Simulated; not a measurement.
In doubt: one-shot GW on d or f shells is unsure (in some of the runs), so the values of those runs are not to be relied on.

Consider Cs2CoAgF6 (Fm-3m).

The structure is cubic, space group Fm-3m (No. 225). Conventional cell: a = 8.946 Å, b = 8.946 Å, c = 8.946 Å, α = 90.00°, β = 90.00°, γ = 90.00°. Nearest to Cs lie 12 F at 3.18 Å. Co has 6 F at 1.90 Å nearest. Nearest to Ag lie 6 F at 2.57 Å. Nearest to F lie 1 Co at 1.90 Å and 1 Ag at 2.57 Å and 4 Cs at 3.18 Å. Farther neighbours and most contacts between anions are not listed.

```
Cs Co Ag F
1.0
     0.00000    4.47297    4.47297
     4.47297    0.00000    4.47297
     4.47297    4.47297    0.00000
Cs Co Ag F
2 1 1 6
Direct
  0.25000 0.25000 0.25000
  0.75000 0.75000 0.75000
  0.00000 0.00000 0.00000
  0.50000 0.50000 0.50000
  0.21275 0.21275 0.78725
  0.21275 0.78725 0.78725
  0.78725 0.78725 0.21275
  0.21275 0.78725 0.21275
  0.78725 0.21275 0.78725
  0.78725 0.21275 0.21275
```

The cell is the Materials Project's (PBE, PBE+U or r2SCAN) relaxed one; the ions were relaxed with PBE or PBE+U in the database cell. Spin-orbit coupling is left out unless a run names it.

Gaps computed with an electronic-structure code without a self-energy: LDA 0.48 eV, PBE 0.84 eV, PBE+SOC 0.78 eV and HSE06 4.37 eV.

Question: What gap should G0W0 on PBE give (4×4×4 mesh, 981 empty bands, screening to 180 eV, PAW set soft_1 files)?

About 2.89 eV: on its mesh the run moves the gap from 0.84 eV by +2.06 eV. A band edge moves to another state on the way. Among the scalar-relativistic levels given, HSE06 is nearest (+1.48 eV). Spin-orbit coupling is not in that value; its −0.05 eV at the PBE level would bring it to about 2.84 eV. Bands and cutoff are finite, so the gap is not at the basis limit. The miss can reach some tenths of an eV and take either sign; the mesh is an error of its own. The runs have no spin polarisation. For a closed low-spin shell that is the natural state; where a d or f shell is open it is a constraint, and the gap is then not the crystal's own. A d shell, filled or nearly so, lies near the gap. One-shot GW converges very slowly in bands there, not always from below, and on a semilocal start the gap tends to come out low; starts rich in exact exchange can overshoot instead. With d states at the gap, one-shot GW leans hard on its start. The many-body steps are scalar-relativistic: spin-orbit coupling is not in them.

Measured cost of this study's runs, whether or not they are used above (Cs2CoAgF6, 10 atoms, k-mesh 4×4×4, cutoff 420 eV), all on 1 × NVIDIA H100 80GB HBM3 (shared by up to 6 runs) with 2 threads of AMD EPYC 7R13 (Zen 3), shared host:

| run | level | empty bands | screening cutoff | frequencies | wall time |
| --- | --- | --- | --- | --- | --- |
| SCF and bands | PBE | – | – | – | 8.8 s |
| G0W0 | PBE | 981 | 180 eV | contour deformation | 60 s |
| SCF and bands | HSE06 | – | – | – | 44 s |
| SCF and bands | PBE, spin-orbit | – | – | – | 10 s |
| SCF and bands | LDA | – | – | – | 6 s |

[Paths, hosts, dates, memory and timing lines, banners, echoed tables and standing remarks are left out of the program output.]

[Logs are printed without paths, hosts, clocks, repeated set-up lines and the standing remarks that a program may print on its own settings, such as how far it seeks lower states.]

[Runs of the session that timed out or met a known fault of the program may be left out.]

[Cells called generated may have been cut or substituted from an entry of the Crystallography Open Database or the Materials Project.]

[Hosts, paths, dates, database ids (printed as entryN), source tags and the programs' standing remarks are cut or masked in the printed files.]
